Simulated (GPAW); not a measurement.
# Ge K-edge XANES of Ca3GeO (Pm-3m), part 2 of 3

Aim: the dependence of the Ge K near-edge features of Ca3GeO (Pm-3m) on volume.

GPAW 26.7.0; X-ray absorption from dipole matrix elements to empty bands, plane-wave PAW LDA.

So far. Step 2 (The field without a hole): The mesh shows no gap, so the system is treated as a metal and the core electron is put at the Fermi level (neutral cell).

### 4. Spectrum with XCH, Ge atom 1

The holes are 6.7 Å apart. In GPAW the data set carries the hole's charge, so charge=0 means a charged cell and charge=-1 a neutral one. The excited electron is kept in the cell, where it fills the lowest empty states and screens the hole. After the field has converged, empty bands are computed with the density fixed and the dipole matrix elements are summed.

The absorber has 12 Ca at 3.34 Å (cuboctahedral, site symmetry m-3m).

Input file xas.py:

```python
import numpy as np
from ase import Atoms
from ase.parallel import parprint, paropen
from gpaw import GPAW, PW, FermiDirac, Mixer, MixerDif, setup_paths
from gpaw.test import gen
setup_paths.insert(0, '.')
gen('Ge', name='fch1s', xcname='LDA', corehole=(1, 0, 1), write_xml=True)
from gpaw.mpi import world
world.barrier()

atoms = Atoms('Ge2Ca6O2',
    cell=[[4.728, 0, 4.728],
     [0, 4.728, 4.728],
     [-4.728, 0, 4.728]],
    scaled_positions=[[0, 0, 0],
     [0.5, 0, 0.5],
     [0.5, 0, 0],
     [0, 0, 0.5],
     [0, 0.5, 0],
     [0.5, 0.5, 0.5],
     [0, 0.5, 0.5],
     [0.5, 0.5, 0],
     [0.25, 0.5, 0.75],
     [0.75, 0.5, 0.25]],
    pbc=True)
atoms.calc = calc = GPAW(legacy_gpaw=True, mode=PW(500), xc='LDA', setups={0: 'fch1s'},
    kpts={'size': (4, 4, 4), 'gamma': True}, occupations=FermiDirac(0.1),
    charge=-1, mixer=Mixer(0.1, 5, 50), maxiter=150,
    convergence={'density': 0.0001}, txt='scf.txt')
energy = atoms.get_potential_energy() + calc.get_reference_energy()
ef = calc.get_fermi_level()
out = dict(energy=energy, fermi=ef, forces=atoms.get_forces().tolist())
parprint(f'all-electron energy {energy:.4f} eV, Fermi level {ef:.4f} eV')
ev = np.array([[calc.get_eigenvalues(k, s) for k in range(len(calc.get_ibz_k_points()))] for s in range(calc.get_number_of_spins())])
out['homo'], out['lumo'], out['counts'] = ev[ev < ef].max(), ev[ev > ef].min(), sorted(set((ev < ef).sum((0, 2)).tolist()))
out['filled'] = (ev[:, 0] < ef).sum(1).tolist()

from ase.units import Ha
from gpaw.xas import dipole_matrix_elements
nb = int(calc.get_number_of_electrons() / 2) + 128
top, nb = nb, nb + 8 + nb // 12
nscf = calc.fixed_density(kpts={'size': (4, 4, 4), 'gamma': True}, nbands=nb,
    convergence={'bands': top, 'eigenstates': 1e-5}, maxiter=60, txt='nscf.txt')
cell = atoms.cell.array
ops = [cell.T @ U.T @ np.linalg.inv(cell.T) for U in nscf.wfs.kd.symmetry.op_scc]
E = np.arange(-6, 34, 0.1)
fwhm = np.interp(E, [4, 25], [1.96, 3.5])
Y, X, zero, highest = 0, 0, 1e9, 1e9
for spin in range(nscf.get_number_of_spins()):
    wfs = nscf.wfs
    A = dipole_matrix_elements(wfs.setups[0])
    eps = np.zeros((wfs.kd.nibzkpts, nb))
    d = np.zeros((3, A.shape[1], wfs.kd.nibzkpts, nb), complex)
    for kpt in wfs.kpt_u:
        if kpt.s == spin and 0 in kpt.P_ani:
            eps[kpt.k] = kpt.eps_n * Ha
            d[:, :, kpt.k] = (kpt.weight * wfs.nspins / 2) ** 0.5 * np.inner(A, kpt.P_ani[0])
    world.sum(eps)
    world.sum(d)
    T = np.einsum('amkn,bmkn->abkn', d, d.conj()).real
    T = sum(np.einsum('ai,ijkn,bj->abkn', R, T, R) for R in ops) / len(ops)
    empty = eps > ef
    zero, highest = min(zero, eps[empty].min()), min(highest, eps[:, top - 1].min())
    lines = [(eps, T, empty)] if spin == 0 else lines + [(eps, T, empty)]
for eps, T, empty in lines:
    f = np.einsum('aakn->akn', T).reshape(3, -1)
    x = eps.ravel() - zero
    w = np.interp(x, E, fwhm) / 2.35482
    g = np.exp(-0.5 * ((E[:, None] - x) / w) ** 2) / (w * (2 * np.pi) ** 0.5)
    Y = Y + (f * empty.ravel()) @ g.T
    X = X + (f * ~empty.ravel()) @ g.T
out.update(E=E.round(2).tolist(), xas=Y.tolist(), xes=X.tolist(), zero=zero, valid=highest - zero, nk=len(eps), nb=nb)
for i in range(0, len(E), 10):
    parprint(f'{E[i]:7.2f}', *(f'{v:10.3e}' for v in Y[:, i]))
import json
with paropen('out.json', 'w') as f:
    json.dump(out, f)
```

Run with:

```console
OMP_NUM_THREADS=1 mpirun -n 2 gpaw python xas.py
```

Numbers of over 12 decimals in the logs are rounded to 6 here.

Output:

```text
Input parameters:
  charge: -1
  convergence: {density: 0.0001}
  kpts: {gamma: True,
         size: (4, 4, 4)}
  maxiter: 150
  mixer: {backend: pulay,
          beta: 0.1,
          method: separate,
          nmaxold: 5,
          weight: 50}
  mode: {ecut: 500.0,
         name: pw}
  occupations: {fixmagmom: False,
                name: fermi-dirac,
                width: 0.1}
  setups: {0: fch1s}

Initialize ...

[... PAW data sets ...]

Reference energy: -217763.541550  # eV

Spin-paired calculation

[... convergence settings ...]
Symmetries present (total): 48
  [... symmetry matrices ...]

64 k-points: 4 x 4 x 4 Monkhorst-Pack grid + [1/8,1/8,1/8]
8 k-points in the irreducible part of the Brillouin zone
       k-points in crystal coordinates                weights
   0:     0.00000000    0.00000000    0.00000000          1/64
   1:     0.25000000    0.25000000    0.00000000          8/64
   2:     0.25000000    0.25000000    0.25000000          6/64
   3:     0.50000000    0.25000000    0.00000000         12/64
   4:     0.50000000    0.25000000    0.50000000          6/64
   5:     0.50000000    0.50000000    0.00000000          4/64
   6:     0.50000000    0.50000000    0.25000000         24/64
   7:     0.50000000    0.50000000    0.50000000          3/64

Wave functions: Plane wave expansion
  Cutoff energy: 500.000 eV
  Number of coefficients (min, max): 5329, 5410
  Pulay-stress correction: 0.000000 eV/Ang^3 (de/decut=0.000000)
  Using FFTW library
  Wavefunction extrapolation:
    Improved wavefunction reuse through dual PAW basis

Occupation numbers: Fermi-Dirac:
  width: 0.1000  # eV

Eigensolver
   Davidson(niter=2)

Densities:
  Coarse grid: 35*35*35 grid
  Fine grid: 70*70*70 grid
  Total Charge: 0.000000

Density mixing:
  Method: separate
  Backend: pulay
  Linear mixing parameter: 0.1
  old densities: 5
  Width of damping distribution: 1.1
  Damping of long wavelength oscillations: 50

[... Hamiltonian set-up ...]
Number of atoms: 10
Number of atomic orbitals: 46
Number of bands in calculation: 46
Number of valence electrons: 81
Bands to converge: occupied

... initialized

Initializing position-dependent things.

Density initialized from atomic densities
Creating initial wave functions:
  46 bands from LCAO basis set

         O    Ca    O

         Ca         Ca
             Ge

              Ca
       Ca         Ca

             Ge

Atomic positions and initial magnetic moments

Positions:
   0 Ge     0.000000    0.000000    0.000000    ( 0.0000,  0.0000,  0.0000)
   1 Ge     0.000000    0.000000    4.728000    ( 0.0000,  0.0000,  0.0000)
   2 Ca     2.364000    0.000000    2.364000    ( 0.0000,  0.0000,  0.0000)
   3 Ca    -2.364000    0.000000    2.364000    ( 0.0000,  0.0000,  0.0000)
   4 Ca     0.000000    2.364000    2.364000    ( 0.0000,  0.0000,  0.0000)
   5 Ca     0.000000    2.364000    7.092000    ( 0.0000,  0.0000,  0.0000)
   6 Ca    -2.364000    2.364000    4.728000    ( 0.0000,  0.0000,  0.0000)
   7 Ca     2.364000    2.364000    4.728000    ( 0.0000,  0.0000,  0.0000)
   8 O     -2.364000    2.364000    7.092000    ( 0.0000,  0.0000,  0.0000)
   9 O      2.364000    2.364000    7.092000    ( 0.0000,  0.0000,  0.0000)

Unit cell:
           periodic     x           y           z      points  spacing
  1. axis:    yes    4.728000    0.000000    4.728000    35     0.1560
  2. axis:    yes    0.000000    4.728000    4.728000    35     0.1351
  3. axis:    yes   -4.728000    0.000000    4.728000    35     0.1560

  Lengths:   6.686402   6.686402   6.686402
  Angles:   60.000000  90.000000  60.000000

Effective grid spacing dv^(1/3) = 0.1702

iter:   1   -64.325463
iter:   2   -63.253208   -0.43  -1.05
iter:   3   -62.069813   -0.72  -1.17
iter:   4   -62.053071   -1.24  -1.37
iter:   5   -62.054899c  -1.90  -1.58
iter:   6   -62.063950c  -2.51  -1.87
iter:   7   -62.055809c  -2.41  -2.40
iter:   8   -62.059545c  -2.88  -2.70
iter:   9   -62.064260c  -2.97  -2.75
iter:  10   -62.067072c  -3.03  -2.79
[... 73 further cycles ...]
iter:  84   -62.095633c  -7.19  -5.97c
iter:  85   -62.095632c  -7.22  -5.92c
iter:  86   -62.095632c  -7.29  -6.01c
iter:  87   -62.095632c  -7.24  -6.27c
iter:  88   -62.095632c  -7.31  -5.91c
iter:  89   -62.095631c  -7.32  -6.31c
iter:  90   -62.095631c  -7.30  -6.22c
iter:  91   -62.095630c  -7.33  -6.32c
iter:  92   -62.095631c  -7.39  -6.42c
iter:  93   -62.095637c  -7.43c -6.62c

Converged after 93 iterations.

Dipole moment: (-0.000000, -0.000000, 0.000000) |e|*Ang

Energy contributions relative to reference atoms: (reference = -217763.541550)

Kinetic:        +40.684990
Potential:      -23.119382
External:        +0.000000
XC:             -75.828216
Entropy (-ST):   -0.112110
Local:           -3.776973
SIC:             +0.000000
--------------------------
Free energy:    -62.151692
Extrapolated:   -62.095637

Showing only first 2 kpts
 Kpt  Band  Eigenvalues  Occupancy
  0    38      5.90874    1.99997
  0    39      5.90875    1.99997
  0    40      6.21310    1.99932
  0    41      6.21319    1.99932

  1    38      5.20531    2.00000
  1    39      5.20535    2.00000
  1    40      6.91915    1.43476
[...]
Fermi level: 7.01230

No gap
No difference between direct/indirect transitions

Forces in eV/Ang:
  0 Ge    0.00000   -0.00000    0.00000
  1 Ge    0.00000    0.00000    0.00000
  2 Ca    0.00000    0.00000   -0.00000
  3 Ca    0.00000    0.00000   -0.00000
  4 Ca   -0.00000   -0.00000    0.00000
  5 Ca   -0.00000   -0.00000    0.00000
  6 Ca   -0.00000    0.00000    0.00000
  7 Ca    0.00000    0.00000   -0.00000
  8 O    -0.00000   -0.00000   -0.00000
  9 O    -0.00000   -0.00000   -0.00000
Scalar-relativistic atomic LDA calculation for Ge (Germanium, Z=32)
Core hole in 1s state (1s occupation: 1.0)
600 radial gridpoints.
|------------------------------------------------|
|------------------------------------------------|
[... the atom generator's iteration count ...]

Energy contributions:
-------------------------
Kinetic:    +1710.844898
XC:           -67.597811
Potential:  -3329.726068
-------------------------
Total:      -1686.478981

state      eigenvalue         ekin         rmax
-----------------------------------------------
1s^1.0 :  -416.103699   523.355709        0.031
2s^2.0 :   -53.782400   103.896801        0.173
2p^6.0 :   -48.117020   102.755257        0.137
3s^2.0 :    -7.160435    24.110857        0.528
3p^6.0 :    -5.251718    22.074494        0.522
3d^10.0:    -1.883494    17.161147        0.474
4s^2.0 :    -0.854104     3.249899        1.605
4p^2.0 :    -0.499182     2.192049        1.892
-----------------------------------------------
(units: Bohr and Hartree)

Generating PAW setup
Kinetic energy of the core from tauc = 1717.033517
Cutoffs:
rc(s)=1.900
rc(p)=1.900
rc(d)=1.900
rc(vbar)=1.710
rc(comp)=1.900
rc(nct)=1.900

Kinetic energy of the core states: 1699.961004
Charge: 1.0
Core electrons: 27.0
Valence electrons: 4.0
Pseudo-core charge: 1.602677
Shape function alpha=2.770
Pseudo-electron charge 5.996832
state    eigenvalue         norm
--------------------------------
4s(2) :    -0.854104     1.171742
*s    :     0.145896
4p(2) :    -0.499182     1.025335
*p    :     0.500818
*d    :     0.000000
--------------------------------

Diagonalizing with gridspacing h=0.050

state   all-electron     PAW
-------------------------------
4s:      -0.854104    -0.854489
4p:      -0.499182    -0.499521
*d:                   -0.122195
*f:                   -0.020524
-------------------------------
all-electron energy -217825.6372 eV, Fermi level 7.0123 eV
[...]
31.00  6.330e-08  6.330e-08  6.330e-08
  32.00  7.173e-08  7.173e-08  7.173e-08
  33.00  7.795e-08  7.795e-08  7.795e-08
```

Elapsed: 3.1 min, on 2 MPI ranks of Intel Xeon 6975P-C (Granite Rapids), shared host; peak memory 0.43 GiB.

The Ge K spectrum, Ge atom 1, excited-electron core hole (neutral cell) (energy from the lowest empty level; intensity scaled to a mean of 1 over the first 20 eV):

```
E (eV)  intensity
 -2.00       0.00
 -1.25       0.02
 -0.50       0.10
  0.25       0.30
  1.00       0.52
  1.75       0.73
  2.50       1.19
  3.25       2.03
  4.00       2.51
  4.75       2.01
  5.50       1.49
  6.25       1.58
  7.00       1.62
  7.75       1.12
  8.50       0.59
  9.25       0.39
 10.00       0.38
 10.75       0.37
 11.50       0.35
 12.25       0.36
 13.00       0.42
 13.75       0.52
 14.50       0.62
 15.25       0.71
 16.00       0.82
 16.75       0.99
 17.50       1.15
 18.25       1.29
 19.00       1.40
 19.75       1.45
 20.50       1.37
 21.25       1.17
 22.00       0.97
 22.75       0.85
 23.50       0.78
 24.25       0.72
 25.00       0.65
 25.75       0.58
 26.50       0.53
 27.25       0.49
```

Main maxima below 26 eV (height): 4.0 eV (2.51), 6.8 eV (1.67) and 19.8 eV (1.45). A K edge sees empty p states on the absorber.

The energy difference (zero at 11116 eV) isn't read as a photon energy: for so heavy an absorber the terms left out (the hole's spin, the functional's error) amount to tens of eV or more.

### 5. Reference energy of the supercell

The cell changes for the next run, so it gets a reference energy of its own.

The cell differs from the one that the last finished run ended in (a 6.686 → 6.479 Å, b 6.686 → 6.479 Å, c 6.686 → 6.479 Å).

Input file scf.py:

```python
import numpy as np
from ase import Atoms
from ase.parallel import parprint, paropen
from gpaw import GPAW, PW, FermiDirac, Mixer, MixerDif, setup_paths
from gpaw.test import gen
setup_paths.insert(0, '.')
gen('Ge', name='nch1s', xcname='LDA', corehole=(1, 0, 0), write_xml=True)
from gpaw.mpi import world
world.barrier()

atoms = Atoms('Ge2Ca6O2',
    cell=[[4.58167837, 0, 4.58167837],
     [0, 4.58167837, 4.58167837],
     [-4.58167837, 0, 4.58167837]],
    scaled_positions=[[0, 0, 0],
     [0.5, 0, 0.5],
     [0.5, 0, 0],
     [0, 0, 0.5],
     [0, 0.5, 0],
     [0.5, 0.5, 0.5],
     [0, 0.5, 0.5],
     [0.5, 0.5, 0],
     [0.25, 0.5, 0.75],
     [0.75, 0.5, 0.25]],
    pbc=True)
atoms.calc = calc = GPAW(legacy_gpaw=True, mode=PW(500), xc='LDA', setups={0: 'nch1s'},
    kpts={'size': (4, 4, 4), 'gamma': True}, occupations=FermiDirac(0.1),
    charge=0, mixer=Mixer(0.1, 5, 50), maxiter=150,
    convergence={'density': 0.0001}, txt='scf.txt')
energy = atoms.get_potential_energy() + calc.get_reference_energy()
ef = calc.get_fermi_level()
out = dict(energy=energy, fermi=ef, forces=atoms.get_forces().tolist())
parprint(f'all-electron energy {energy:.4f} eV, Fermi level {ef:.4f} eV')
ev = np.array([[calc.get_eigenvalues(k, s) for k in range(len(calc.get_ibz_k_points()))] for s in range(calc.get_number_of_spins())])
out['homo'], out['lumo'], out['counts'] = ev[ev < ef].max(), ev[ev > ef].min(), sorted(set((ev < ef).sum((0, 2)).tolist()))
out['filled'] = (ev[:, 0] < ef).sum(1).tolist()
import json
with paropen('out.json', 'w') as f:
    json.dump(out, f)
```

Run with:

```console
OMP_NUM_THREADS=1 mpirun -n 2 gpaw python scf.py
```

Output:

```text
Input parameters:
  convergence: {density: 0.0001}
  kpts: {gamma: True,
         size: (4, 4, 4)}
  maxiter: 150
  mixer: {backend: pulay,
          beta: 0.1,
          method: separate,
          nmaxold: 5,
          weight: 50}
  mode: {ecut: 500.0,
         name: pw}
  occupations: {fixmagmom: False,
                name: fermi-dirac,
                width: 0.1}
  setups: {0: nch1s}

Initialize ...

[...]
4s(2) :    -0.438785     1.111852
*s    :     0.561215
4p(2) :    -0.148734     1.010717
*p    :     0.851266
*d    :     0.000000
--------------------------------

Diagonalizing with gridspacing h=0.050

state   all-electron     PAW
-------------------------------
4s:      -0.438785    -0.439067
4p:      -0.148734    -0.148919
*d:                    0.033272
*f:                    0.068661
-------------------------------
all-electron energy -228942.2476 eV, Fermi level 7.0509 eV
[key lines of the parts left out:]
Converged after 24 iterations.
Dipole moment: (-0.000000, -0.000000, -0.000000) |e|*Ang
Free energy:    -52.325490
Fermi level: 7.05091
```

Elapsed: 37 s, on 2 MPI ranks; peak memory 0.28 GiB.

Reference energy: -228942.248 eV with the cores included.

### 6. Spectrum with XCH, Ge atom 1

Shorter bonds are expected to push antibonding states and scattering resonances up, and longer ones down; the cell is scaled to test that.

Changed against the first core-hole run: volume scale from 1 to 0.91.

Changes to xas.py since step 4:

```diff
@@ -11,5 +11,5 @@
 atoms = Atoms('Ge2Ca6O2',
-    cell=[[4.728, 0, 4.728],
-     [0, 4.728, 4.728],
-     [-4.728, 0, 4.728]],
+    cell=[[4.58167837, 0, 4.58167837],
+     [0, 4.58167837, 4.58167837],
+     [-4.58167837, 0, 4.58167837]],
     scaled_positions=[[0, 0, 0],
@@ -39,3 +39,3 @@
 from gpaw.xas import dipole_matrix_elements
-nb = int(calc.get_number_of_electrons() / 2) + 128
+nb = int(calc.get_number_of_electrons() / 2) + 117
 top, nb = nb, nb + 8 + nb // 12
```

Run with:

```console
OMP_NUM_THREADS=1 mpirun -n 2 gpaw python xas.py
```

Output:

```text
Input parameters:
  charge: -1
  convergence: {density: 0.0001}
  kpts: {gamma: True,
         size: (4, 4, 4)}
  maxiter: 150
  mixer: {backend: pulay,
          beta: 0.1,
          method: separate,
          nmaxold: 5,
          weight: 50}
  mode: {ecut: 500.0,
         name: pw}
  occupations: {fixmagmom: False,
                name: fermi-dirac,
                width: 0.1}
  setups: {0: fch1s}

Initialize ...

[...]
*p    :     0.500818
*d    :     0.000000
--------------------------------

Diagonalizing with gridspacing h=0.050

state   all-electron     PAW
-------------------------------
4s:      -0.854104    -0.854489
4p:      -0.499182    -0.499521
*d:                   -0.122195
*f:                   -0.020524
-------------------------------
all-electron energy -217825.9189 eV, Fermi level 7.8229 eV
[...]
32.00  5.238e-08  5.238e-08  5.238e-08
  33.00  4.782e-08  4.782e-08  4.782e-08
[key lines of the parts left out:]
Converged after 69 iterations.
Dipole moment: (0.000000, -0.000000, 0.000000) |e|*Ang
Free energy:    -62.424656
Fermi level: 7.82290
```

Wall time 2.2 min (2 MPI ranks); peak memory 0.41 GiB; 4.3 min of CPU time.

```
E (eV)  first run  this run
  -2.0       0.00      0.00
  -1.0       0.04      0.03
   0.0       0.22      0.19
   1.0       0.52      0.45
   2.0       0.83      0.63
   3.0       1.73      1.19
   4.0       2.51      2.34
   5.0       1.77      2.39
   6.0       1.51      1.48
   7.0       1.62      1.62
   8.0       0.91      1.69
   9.0       0.42      0.94
  10.0       0.38      0.49
  11.0       0.36      0.45
  12.0       0.35      0.41
  13.0       0.42      0.37
  14.0       0.55      0.41
  15.0       0.67      0.53
  16.0       0.82      0.66
  17.0       1.05      0.81
  18.0       1.25      1.03
  19.0       1.40      1.25
  20.0       1.44      1.43
  21.0       1.25      1.56
  22.0       0.97      1.49
  23.0       0.82      1.22
  24.0       0.74      0.97
  25.0       0.65      0.87
  26.0       0.56      0.80
  27.0       0.50      0.71
```

Against the first run the r.m.s. difference is 28 %. A shift of +0.8 eV leaves 14 %. The highest intensity below 24 eV goes from 4.0 eV (2.51) to 4.6 eV (2.60).

The photon energy of the zero moves by -0.11 eV.

### 7. Supercell without a hole, the energy reference

The cell changes for the next run, so it gets a reference energy of its own.

The cell differs from the one that the last finished run ended in (a 6.479 → 6.619 Å, b 6.479 → 6.619 Å, c 6.479 → 6.619 Å).

Changes to scf.py since step 5:

```diff
@@ -11,5 +11,5 @@
 atoms = Atoms('Ge2Ca6O2',
-    cell=[[4.58167837, 0, 4.58167837],
-     [0, 4.58167837, 4.58167837],
-     [-4.58167837, 0, 4.58167837]],
+    cell=[[4.68023916, 0, 4.68023916],
+     [0, 4.68023916, 4.68023916],
+     [-4.68023916, 0, 4.68023916]],
     scaled_positions=[[0, 0, 0],
```

Run with:

```console
OMP_NUM_THREADS=1 mpirun -n 2 gpaw python scf.py
```

Output:

```text
Input parameters:
  convergence: {density: 0.0001}
  kpts: {gamma: True,
         size: (4, 4, 4)}
  maxiter: 150
  mixer: {backend: pulay,
          beta: 0.1,
          method: separate,
          nmaxold: 5,
          weight: 50}
  mode: {ecut: 500.0,
         name: pw}
  occupations: {fixmagmom: False,
                name: fermi-dirac,
                width: 0.1}
  setups: {0: nch1s}

Initialize ...

[...]
4s(2) :    -0.438785     1.111852
*s    :     0.561215
4p(2) :    -0.148734     1.010717
*p    :     0.851266
*d    :     0.000000
--------------------------------

Diagonalizing with gridspacing h=0.050

state   all-electron     PAW
-------------------------------
4s:      -0.438785    -0.439067
4p:      -0.148734    -0.148919
*d:                    0.033272
*f:                    0.068661
-------------------------------
all-electron energy -228942.2129 eV, Fermi level 6.4972 eV
[key lines of the parts left out:]
Converged after 21 iterations.
Dipole moment: (0.000000, -0.000000, -0.000000) |e|*Ang
Free energy:    -52.291012
Fermi level: 6.49715
```

The job ended after 30 s (2 MPI ranks; peak memory 0.28 GiB; 60 s of CPU time).

Reference energy: -228942.213 eV with the cores included.

(Part 2 of 3 ends here.)

[Banner, clock and machine lines of the logs are left out without a mark of their own.]

[Logs are printed without paths, hosts, clocks, repeated set-up lines and the standing remarks that a program may print on its own settings, such as how far it seeks lower states.]

[Hosts, paths, dates, database ids (printed as entryN), source tags and the programs' standing remarks are cut or masked in the printed files.]

[Lists of maxima count a maximum above −3 eV only where it reaches 4 % of the highest in the window and stands out from its surroundings by 2 % of it (1.5 % where it reaches 55 %); shoulders and weaker maxima are passed over, and of the rest the first, up to two pre-edge ones and the few strongest are named.]
